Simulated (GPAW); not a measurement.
# Monolayer GeS, strain +3 %: surface electronic structure, part 2 of 2

Wanted: the bands by layer, the work function or ionisation potential, and valence spectra of monolayer GeS, strain +3 %.

GPAW 26.7.0; DFT, PBEsol, PAW datasets of GPAW, plane waves, scalar-relativistic.

So far, gap on the k-mesh (eV): step 2 (relaxing the atoms) 1.84.

**3. Layer-resolved bands, DOS and potential**

The main run: bands along the zone's path, the DOS and the planar potential.

run.py reads:

```python
import json
import numpy as np
from ase import Atoms
from ase.parallel import paropen
from gpaw import GPAW, PW, FermiDirac, Mixer, MixerDif, setup_paths

setup_paths.insert(0, '.')
atoms = Atoms(['Ge', 'S', 'S', 'Ge'],
              cell=[[3.75538, 0.0, 0.0], [0.0, 4.42797, 0.0], [0.0, 0.0, 17.68104]],
              scaled_positions=[[0.75, 0.629756, 0.570495], [0.25, 0.995959, 0.56007], [0.75, 0.495953, 0.439921], [0.25, 0.129759, 0.429496]],
              pbc=(True, True, True))
params = dict(mode=PW(420),
              xc='PBEsol',
              kpts={'size': (8, 6, 1), 'gamma': True},
              occupations=FermiDirac(0.02),
              nbands=-8,
              maxiter=200,
              txt='gs.txt',
              mixer=Mixer(0.05, 8, 80))
atoms.calc = calc = GPAW(**params)
atoms.get_potential_energy()
ef = calc.get_fermi_level()
nk, ns = len(calc.get_ibz_k_points()), calc.get_number_of_spins()
out = dict(free=atoms.get_potential_energy(force_consistent=True), ef=ef, nel=calc.get_number_of_electrons(), cell=atoms.cell[:], frac=atoms.get_scaled_positions(wrap=False),
           eig=[[calc.get_eigenvalues(k, s) for k in range(nk)] for s in range(ns)], forces=atoms.get_forces(apply_constraint=False))
out['v'] = calc.get_electrostatic_potential().mean(axis=(0, 1))
out['site_potential'] = calc.get_atomic_electrostatic_potentials()
dos = calc.dos(shift_fermi_level=False)
e = ef + np.arange(-30, 12, 0.05)
out['e'], out['dos'] = e - ef, dos.raw_dos(e, width=0.12)
kpts = [[0.5, 0.0, 0.0], [0.458333, 0.0, 0.0], [0.416667, 0.0, 0.0], [0.375, 0.0, 0.0], ..., [0.5, 0.041667, 0.0]]  # list cut here
bands = calc.fixed_density(kpts=kpts, symmetry='off', txt='bands.txt', convergence={'bands': -2})
out['band_e'] = [[bands.get_eigenvalues(k, s) for k in range(len(kpts))] for s in range(ns)]
bands.write('bands.gpw', mode='all')
with paropen('out.json', 'w') as f:
    json.dump(out, f, default=lambda a: a.tolist())
```

The run is started by

```console
> gpaw-setup -f PBEsol Ge > setup.log
> gpaw-setup -f PBEsol S > setup.log
> OMP_NUM_THREADS=1 mpirun -n 2 gpaw python run.py > run.log
```

Numbers of over 12 decimals in the logs are rounded to 6 here.

Log:

```text
__  _  _
 | _ |_)|_||  |
 |__||  | ||/\| - 26.7.0

units:  Angstrom and eV
cores:  2
OpenMP: True

Versions:

Paths:
        _gpaw.cpython-312-x86_64-linux-gnu.so

Git-hashes:

OMP_NUM_THREADS: 1

Environment variables:
  GPAW_CPUPY:          False
  GPAW_DEBUG:          False
  GPAW_MPI_BACKEND:    cgpaw
  GPAW_MPI_OPTIONS:    None
  GPAW_NO_C_EXTENSION: False
  GPAW_NO_GPU_MPI:     False
  GPAW_TRACE:          False
  GPAW_USE_GPUS:       False

Input parameters:
  mode=PW(ecut=420.0),
  kpts=MonkhorstPack(size=(8, 6, 1), gamma=True),
  maxiter=200,
  mixer=Pulay(name='pulay', nmaxold=8, beta=0.05, weight=80, sigma=0.015, g_ss=None),
  nbands=-8,
  occupations=Occupations(name='fermi-dirac', width=0.02, fixmagmom=False),
  xc=XC(name='PBEsol')

Diagonalizing LCAO Hamiltonian
Converting LCAO to pw mode
    .--------.
   /|        |
  / |        |
 *  |        |
 |  |        |
 |  |        |
 |  |        |
 |  |        |
 |  |        |
 |  |        |
 |  | S      |
 |  |     Ge |
 |  |        |
 |  |        |
 |  |    S   |
 |  Ge       |
 |  |        |
 |  |        |
 |  |        |
 |  |        |
 |  |        |
 |  |        |
 |  .--------.
 | /        /
 |/        /
 *--------*

Atoms  # Å, Bohr magnetons
|   | symbol |        x |        y |         z |    initial magnetic moments |
|---|--------|----------|----------|-----------|-----------------------------|
| 0 |     Ge | 2.816535 | 2.788541 | 10.086945 | ( 0.0000,  0.0000,  0.0000) |
| 1 |      S | 0.938845 | 4.410077 |  9.902620 | ( 0.0000,  0.0000,  0.0000) |
| 2 |      S | 2.816535 | 2.196065 |  7.778261 | ( 0.0000,  0.0000,  0.0000) |
| 3 |     Ge | 0.938845 | 0.574569 |  7.593936 | ( 0.0000,  0.0000,  0.0000) |

Unit cell  # Å
| periodic |        x |        y |         z |   lengths |    angles |
|----------|----------|----------|-----------|-----------|-----------|
|      yes | 3.755380 | 0.000000 |  0.000000 |  3.755380 | 90.000000 |
|      yes | 0.000000 | 4.427970 |  0.000000 |  4.427970 | 90.000000 |
|      yes | 0.000000 | 0.000000 | 17.681040 | 17.681040 | 90.000000 |

Number of symmetries: 1
Symmetry operations  # r_c * U_cc + t_c -> r_c
|   | kind |            matrix            |
|---|------|------------------------------|
| 0 |  E   |  1, 0, 0,  0, 1, 0,  0, 0, 1 |

BZ-sampling:
  Number of BZ points: 48
  Number of IBZ points: 26

  Monkhorst-Pack size: [8, 6, 1]
  Monkhorst-Pack shift: [0.0625, 0.083333, 0.0]

K-points  # in reciprocal-cell coordinates
|     |                                coordinates |     weight |
|-----|--------------------------------------------|------------|
|   0 | (  0.00000000,   0.00000000,   0.00000000) | 0.02083333 |
|   1 | (  0.00000000,   0.16666667,   0.00000000) | 0.04166667 |
|   2 | (  0.00000000,   0.33333333,   0.00000000) | 0.04166667 |
|   3 | (  0.00000000,   0.50000000,   0.00000000) | 0.02083333 |
|   4 | (  0.12500000,  -0.33333333,   0.00000000) | 0.04166667 |
|   5 | (  0.12500000,  -0.16666667,   0.00000000) | 0.04166667 |
|   6 | (  0.12500000,   0.00000000,   0.00000000) | 0.04166667 |
|   7 | (  0.12500000,   0.16666667,   0.00000000) | 0.04166667 |
|   8 | (  0.12500000,   0.33333333,   0.00000000) | 0.04166667 |
|   9 | (  0.12500000,   0.50000000,   0.00000000) | 0.04166667 |
| ... |                                            |            |
|  25 | (  0.50000000,   0.50000000,   0.00000000) | 0.02083333 |

Plane wave coefficients: 5775
Cutoff: 420.0 eV

Spin-components: 1 (collinear spins)
Bands:           18
Projectors:      20
Spin-degeneracy: 2
Datatype:        complex128

  Storage: CPU
  Wave functions: 43_198_272 bytes (21_599_136 per core)
  Projectors: 55_197_792 bytes (27_598_896 per core)

Parallelization:
  kpt:    2
  domain: 1
  band:   1

Density:
  Valence electrons: 20.0
  Components: 1
  Grid points: [18 21 84]
  Charge: 0.0  # |e|

Potential:
  Grid points: [18 21 84]

species:
  Ge:
    name:    Germanium
    Z:       32.0
    valence: 4
    core:    28
    charge:  0.0  # [|e|]
    compensation charges:
      type: gauss
      rc: 0.32  # [Å]
      lmax: 2
    cutoffs:
      filter: 1.77  # [Å]
      core: 3.42  # [Å]
    projectors
    | kind |    occ | energy [eV] | rcut [Å] |
    |------|--------|-------------|----------|
    |   4s |  2.000 |     -11.738 |    1.005 |
    |   4p |  2.000 |      -3.898 |    1.005 |
    |    s |        |      15.473 |    1.005 |
    |    p |        |      23.314 |    1.005 |
    |    d |        |       0.000 |    1.005 |

    Using partial waves for Ge as LCAO basis

  S:
    name:    Sulfur
    Z:       16.0
    valence: 6
    core:    10
    charge:  0.0  # [|e|]
    compensation charges:
      type: gauss
      rc: 0.24  # [Å]
      lmax: 2
    cutoffs:
      filter: 1.77  # [Å]
      core: 1.66  # [Å]
    projectors
    | kind |    occ | energy [eV] | rcut [Å] |
    |------|--------|-------------|----------|
    |   3s |  2.000 |     -17.192 |    0.974 |
    |   3p |  4.000 |      -6.978 |    0.979 |
    |    s |        |      10.020 |    0.974 |
    |    p |        |      20.234 |    0.979 |
    |    d |        |       0.000 |    0.900 |

    Using partial waves for S as LCAO basis

Reference energy: -135791.918536  # eV

eigensolver:
  PPCG
  Converge bands: occupied
  niter=2

density mixing:
  Pulay-Mixer
  Linear mixing parameters: 0.05
  Old densities: 8
  Fourier metric: weight=80, sigma=0.015

occupation numbers:
  Fermi-Dirac:
    width: 0.0200  # eV

poisson solver:
  ecut: 3360.0  # eV

xc functional:
  name: PBEsol with 2 nearest neighbor stencil

Initialization done in: 2.564 s

convergence criteria:
- Maximum [total energy] change in last 3 cyles: 0.0005 eV / valence electron
- Maximum integral of absolute [dens]ity change: 0.0001 electrons / valence electron
- Maximum integral of absolute [eigenst]ate change: 4e-08 eV^2 / valence electron
maximum number of iterations: 200

SCF iterations
|iter     |     time |      energy | eigst |  dens |
|---------|----------|-------------|-------|-------|
|iter:   1|          |  -19.749878 | -0.26 |       |
|iter:   2|          |  -19.676766 | -1.73 | -0.98 |
|iter:   3|          |  -19.383178 | -2.03 | -1.02 |
|iter:   4|          |  -19.375426 | -3.11 | -1.31 |
|iter:   5|          |  -19.353825 | -2.89 | -1.37 |
|iter:   6|          |  -19.355310 | -3.44 | -2.03 |
|iter:   7|          |  -19.351358c| -3.55 | -2.07 |
|iter:   8|          |  -19.351342c| -5.07 | -2.52 |
|iter:   9|          |  -19.351510c| -4.77 | -2.54 |
|iter:  10|          |  -19.351084c| -4.65 | -2.50 |
|iter:  11|          |  -19.351084c| -6.22 | -3.37 |
|iter:  12|          |  -19.351086c| -6.38 | -3.42 |
|iter:  13|          |  -19.351086c| -7.62c| -4.03c|

Converged in 13 steps
SCF loop duration: 24.732 s (1.902 s/step)
Energy contributions relative to reference atoms: (reference = -135791.918536)

Energy contributions:
  Kinetic:          20.813269
  Coulomb:         -22.606408
  Zero:              0.086075
  External:          0.000000
  Xc:              -17.644023
  Entropy:          -0.000000
  Spinorbit:         0.000000
  ----------------------------
  Free energy:     -19.351086
  Extrapolated:    -19.351086

dipole moment: (0.000237, 9.177832, 0.001121)  # |e|*Ang

Fermi level: -1.527
Eigenvalues  # (at kpt = [0.000, 0.000, 0.000])
| band index |      eig [eV] | occ [0-2] |
|------------|---------------|-----------|
|          0 |       -16.143 |     2.000 |
|        ... |               |           |
|          2 |        -9.801 |     2.000 |
|          3 |        -7.095 |     2.000 |
|          4 |        -6.245 |     2.000 |
|          5 |        -5.574 |     2.000 |
|          6 |        -5.294 |     2.000 |
|          7 |        -3.827 |     2.000 |
|          8 |        -3.553 |     2.000 |
|          9 |        -2.227 |     2.000 |
|         10 |        -0.155 |     0.000 |
|         11 |         0.377 |     0.000 |
|         12 |         1.049 |     0.000 |
|         13 |         1.986 |     0.000 |
|         14 |         2.394 |     0.000 |
|         15 |         3.119 |     0.000 |
|         16 |         3.272 |     0.000 |
|         17 |         3.895 |     0.000 |

Gap: 1.784 eV
Transition (v -> c):
  (s=0, k=0, n=9, [0.00, 0.00, 0.00]) -> (s=0, k=18, n=10, [0.38, 0.00, 0.00])
Direct/indirect transitions are different
Direct gap: 1.979 eV
Transition at: (s=0, k=2, n=9, [0.00, 0.33, 0.00])

Forces  # eV/Ang
|        x |        y |        z |
|----------|----------|----------|
| -0.00000 | -0.01632 |  0.00069 |  # Ge   0
|  0.00000 |  0.02100 |  0.00410 |  # S    1
|  0.00000 |  0.02118 | -0.00448 |  # S    2
|  0.00000 | -0.01650 | -0.00107 |  # Ge   3

Force computation time: 0.218  # s
```

It took 64 s on 2 MPI ranks of Intel Xeon at 2.80GHz (Skylake/Cascade Lake), shared host.

Numbers from this step:

```
Fermi energy                                                        : -1.527 eV
gap on the k-mesh                                                   : 1.784 eV
upper vacuum level less the lowest empty level (Kohn–Sham affinity) : 3.408 eV
```

A(k,E), total over k along the path and E. Zero: valence-band maximum.

Ten even steps from '0' (0.0 eV⁻¹) to '9' (5.4 eV⁻¹), each cell a mean:
```
422133211221037876325543123855
143533332002553311441123520141
545312323544310004200000042015
231242233354123451000000004312
433200111001232100000000000254
000000000000000000000000000000
000000000000000000000000000000
000000000000000000000000000000
000132222222322352000000000000
455421000143223314521111123554
210012333200110000034544442112
011222333323321000000000000000
553110000001368965410000000455
002321001255442241153000045210
654224555423200024003535520356
001553222210000002300132145300
000000121000000000255555520000
000000221000000000000000000000
000002101200000000000000000000
000020000020000000000000000000
000200000002100000000000000000
002000000000220000000000000000
```
Columns: k along the path (Å⁻¹) from 0 to 3.09 (not evenly spaced); rows upwards: E (eV) from -7 to 4.06.

A(k,E), top over k along the path and E. Zero: valence-band maximum.

Ten even steps from '0' (0.00 eV⁻¹) to '9' (1.27 eV⁻¹), each cell a mean:
```
522132211221038987435654124966
154423222002563311442223510141
535312212444310004200000042015
231253233454124451000000003312
432100122001233200000000000254
000000000000000000000000000000
000000000000000000000000000000
000000110000000000000000000000
000244333422222242000000000000
466521000154323214632112234654
210012333200110000046666653122
011122222222221000000000000000
442110000001358977510000000355
001220000133343231153000045200
444113333324300013002534520244
001453223320000001200132134200
000000121000000000244444310000
000000232000000000000000000000
000003101200000000000000000000
000020000020000000000000000000
000200000002100000000000000000
002000000000210000000000000000
```
Columns: k along the path (Å⁻¹) from 0 to 3.09 (not evenly spaced); rows upwards: E (eV) from -7 to 4.06.

A(k,E), middle over k along the path and E. Zero: valence-band maximum.

Ten even steps from '0' (0.00 eV⁻¹) to '9' (1.47 eV⁻¹), each cell a mean:
```
211033211221014543224543122533
021323222002342200441113520020
334212322543200004200000042013
120231122233112241000000004311
222100011001221100000000000243
000000000000000000000000000000
000000000000000000000000000000
000000000000000000000000000000
000122222211222341000000000000
344310000022223312311111112333
110001111100010000023333321111
011111111112221000000000000000
553100000002469966510000000456
112331011255443341153000045211
775225666423200024002424421477
002564222210000002300132146400
000000111000000000255566520000
000000111000000000000000000000
000001000100000000000000000000
000010000010000000000000000000
000100000001000000000000000000
001000000000110000000000000000
```
Columns: k along the path (Å⁻¹) from 0 to 3.09 (not evenly spaced); rows upwards: E (eV) from -7 to 4.06.

Peaks of A(k,E) at the labelled points: for each region the eleven nearest the zero at most, each over 6 % of that point's highest, and the highest may be left out; weight and spread sum the levels within three half widths or 0.3 eV, so near peaks share levels. Peaks of the spectral function, the first 40 of 75 rows:

```csv
point,weight on,E (eV),A (1/eV),weight near the peak,rms spread of levels (eV)
X,total,-3.2,7.989,2,0
X,total,-2.16,7.959,2,0
X,total,-0.92,8.011,2,0
X,total,2.02,8.042,2,0
X,total,2.9,8.066,2,0
X,total,4.08,7.952,2,0
X,top,-3.2,1.483,0.371,0
X,top,-2.16,1.614,0.405,0
X,top,-0.92,2.199,0.55,0
X,top,2.02,1.911,0.475,0
X,top,2.9,1.834,0.454,0
X,top,4.08,2.321,0.585,0
X,middle,-3.2,2.655,0.666,0
X,middle,-2.16,2.244,0.564,0
X,middle,-0.92,1.739,0.433,0
X,middle,2.02,1.454,0.361,0
X,middle,2.9,1.501,0.372,0
X,middle,4.08,1.428,0.359,0
Γ,total,-4.02,4.108,1,0
Γ,total,-3.34,4.351,2,0.14
Γ,total,-3.06,4.293,2,0.14
Γ,total,-1.6,4.335,2,0.137
Γ,total,-1.32,4.297,2,0.137
Γ,total,0,4.026,1,0
Γ,total,2.08,4.068,1,0
Γ,total,2.6,4.143,1,0
Γ,total,3.28,4.095,1,0
Γ,top,-4.02,1.202,0.296,0
Γ,top,-3.34,0.73,0.313,0.139
Γ,top,-3.06,0.641,0.313,0.139
Γ,top,-1.6,0.855,0.435,0.136
Γ,top,-1.32,1.023,0.435,0.136
Γ,top,0,1.36,0.339,0
Γ,top,2.08,1.258,0.313,0
Γ,top,2.6,0.723,0.17,0
Γ,top,3.28,0.892,0.218,0
Γ,middle,-4.02,1.082,0.264,0
Γ,middle,-3.34,1.351,0.596,0.139
Γ,middle,-3.06,1.214,0.596,0.139
Γ,middle,-1.6,0.657,0.289,0.137
```

From the valence-band maximum. Planar mean, electrostatic potential against z:

```csv
z (Å),"planar mean, electrostatic potential (eV)"
0.0,5.19
0.5,5.19
1.0,5.19
1.5,5.19
2.0,5.19
2.5,5.19
3.0,5.19
3.5,5.19
4.0,5.19
4.5,5.19
5.0,5.17
5.5,5.11
6.0,4.82
6.5,3.57
7.0,-1.56
7.5,-14.9
8.0,-12.2
8.5,-0.175
9.0,1.41
9.5,-6.57
10.0,-18.1
10.5,-5.59
11.0,2.44
11.5,4.56
12.0,5.05
12.5,5.16
13.0,5.18
13.5,5.19
14.0,5.19
14.5,5.19
15.0,5.19
15.5,5.19
16.0,5.19
16.5,5.19
17.0,5.19
17.5,5.19
```

The DOS has structure finer than the step of the table below, so its rows give means over 0.5 eV, whole bins alone (the curve runs from -15.2 to 5.15 eV). Peaks (eV: height): -7.75: 5.53, -3.55: 5.71, -2.45: 5.20, -0.85: 4.32, 2.65: 6.20, 3.85: 4.55, 4.85: 5.19.

Table of DOS by E, zero at the valence-band maximum; means over each step:

```csv
E (eV),DOS (states/eV/cell)
-14.5,0
-14.0,0.390
-13.5,1.28
-13.0,1.51
-12.5,2.83
-12.0,1.99
-11.5,2.0e-4
-11.0,0
-10.5,0
-10.0,0
-9.5,0
-9.0,0
-8.5,0.0178
-8.0,2.35
-7.5,2.76
-7.0,1.06
-6.5,0.704
-6.0,0.492
-5.5,0.405
-5.0,0.208
-4.5,1.02
-4.0,1.95
-3.5,3.93
-3.0,2.71
-2.5,3.28
-2.0,2.72
-1.5,0.801
-1.0,3.59
-0.5,3.40
0.0,0.603
0.5,3.0e-4
1.0,0
1.5,0.0773
2.0,1.44
2.5,3.89
3.0,2.72
3.5,3.53
4.0,4.11
4.5,2.40
```

Electrostatic potential energy averaged over the atom's compensation charge by atom:

```csv
atom,electrostatic potential energy averaged over the atom's compensation charge (eV)
Ge1,-116
S2,-189
S3,-189
Ge4,-116
```

States with weight above 0.08 nearest the zero at X of the zone, within the window kept, -7.3 to 4.1 eV (levels that the program groups as degenerate share a row):

```csv
E (eV),"weight, total","weight, top","weight, middle"
-3.19,2.00,0.37,0.67
-2.15,2.00,0.41,0.56
-0.92,2.00,0.55,0.43
2.02,2.00,0.47,0.36
2.90,2.00,0.45,0.37
4.07,2.00,0.58,0.36
```

States with weight above 0.08 nearest the zero at Γ of the zone, within the window kept, -7.3 to 4.1 eV (levels that the program groups as degenerate share a row):

```csv
E (eV),"weight, total","weight, top","weight, middle"
-4.87,1.00,0.26,0.17
-4.02,1.00,0.30,0.26
-3.35,1.00,0.17,0.31
-3.07,1.00,0.15,0.28
-1.60,1.00,0.19,0.15
-1.33,1.00,0.24,0.14
0.00,1.00,0.34,0.23
2.07,1.00,0.31,0.17
2.60,1.00,0.17,0.29
3.27,1.00,0.22,0.21
```

States with weight above 0.08 nearest the zero at Y of the zone, within the window kept, -7.3 to 4.1 eV (levels that the program groups as degenerate share a row):

```csv
E (eV),"weight, total","weight, top","weight, middle"
-2.40,2.00,0.58,0.62
-2.15,2.00,0.32,0.47
-0.49,2.00,0.40,0.54
2.14,2.00,0.50,0.29
3.62,2.00,0.44,0.37
3.96,2.00,0.59,0.36
```

States with weight above 0.08 nearest the zero at S of the zone, within the window kept, -7.3 to 4.1 eV (levels that the program groups as degenerate share a row):

```csv
E (eV),"weight, total","weight, top","weight, middle"
-4.20,2.00,0.38,0.55
-3.52,2.00,0.45,0.43
-1.06,2.00,0.65,0.40
3.67,2.00,0.57,0.52
```

The largest force component on a free atom is 0.021 eV/Å, so the atoms are at rest for these settings too.

**4. Outcome**

```
ionisation potential          : 5.19 eV
electron affinity (Kohn–Sham) : 3.41 eV
```

What this shows: The valence top of monolayer GeS, strain +3 % lies 5.19 eV below the vacuum and the lowest empty level 3.41 eV. The gap on the path is indirect, from Γ to a point between X and Γ. The strain counts from the parent's lattice, not from this functional's own. The affinity uses the Kohn–Sham gap, which is too small, so the true affinity is lower and the true ionisation potential usually higher.

[Logs are printed without paths, hosts, clocks, repeated set-up lines and the standing remarks that a program may print on its own settings, such as how far it seeks lower states.]

[Hosts, paths, dates, database ids (printed as entryN), source tags and the programs' standing remarks are cut or masked in the printed files.]

[Maps of the electrostatic potential energy from the unnamed code leave out the sawtooth potential of an applied field or a dipole correction, so their vacuum need not be flat; work functions include it.]
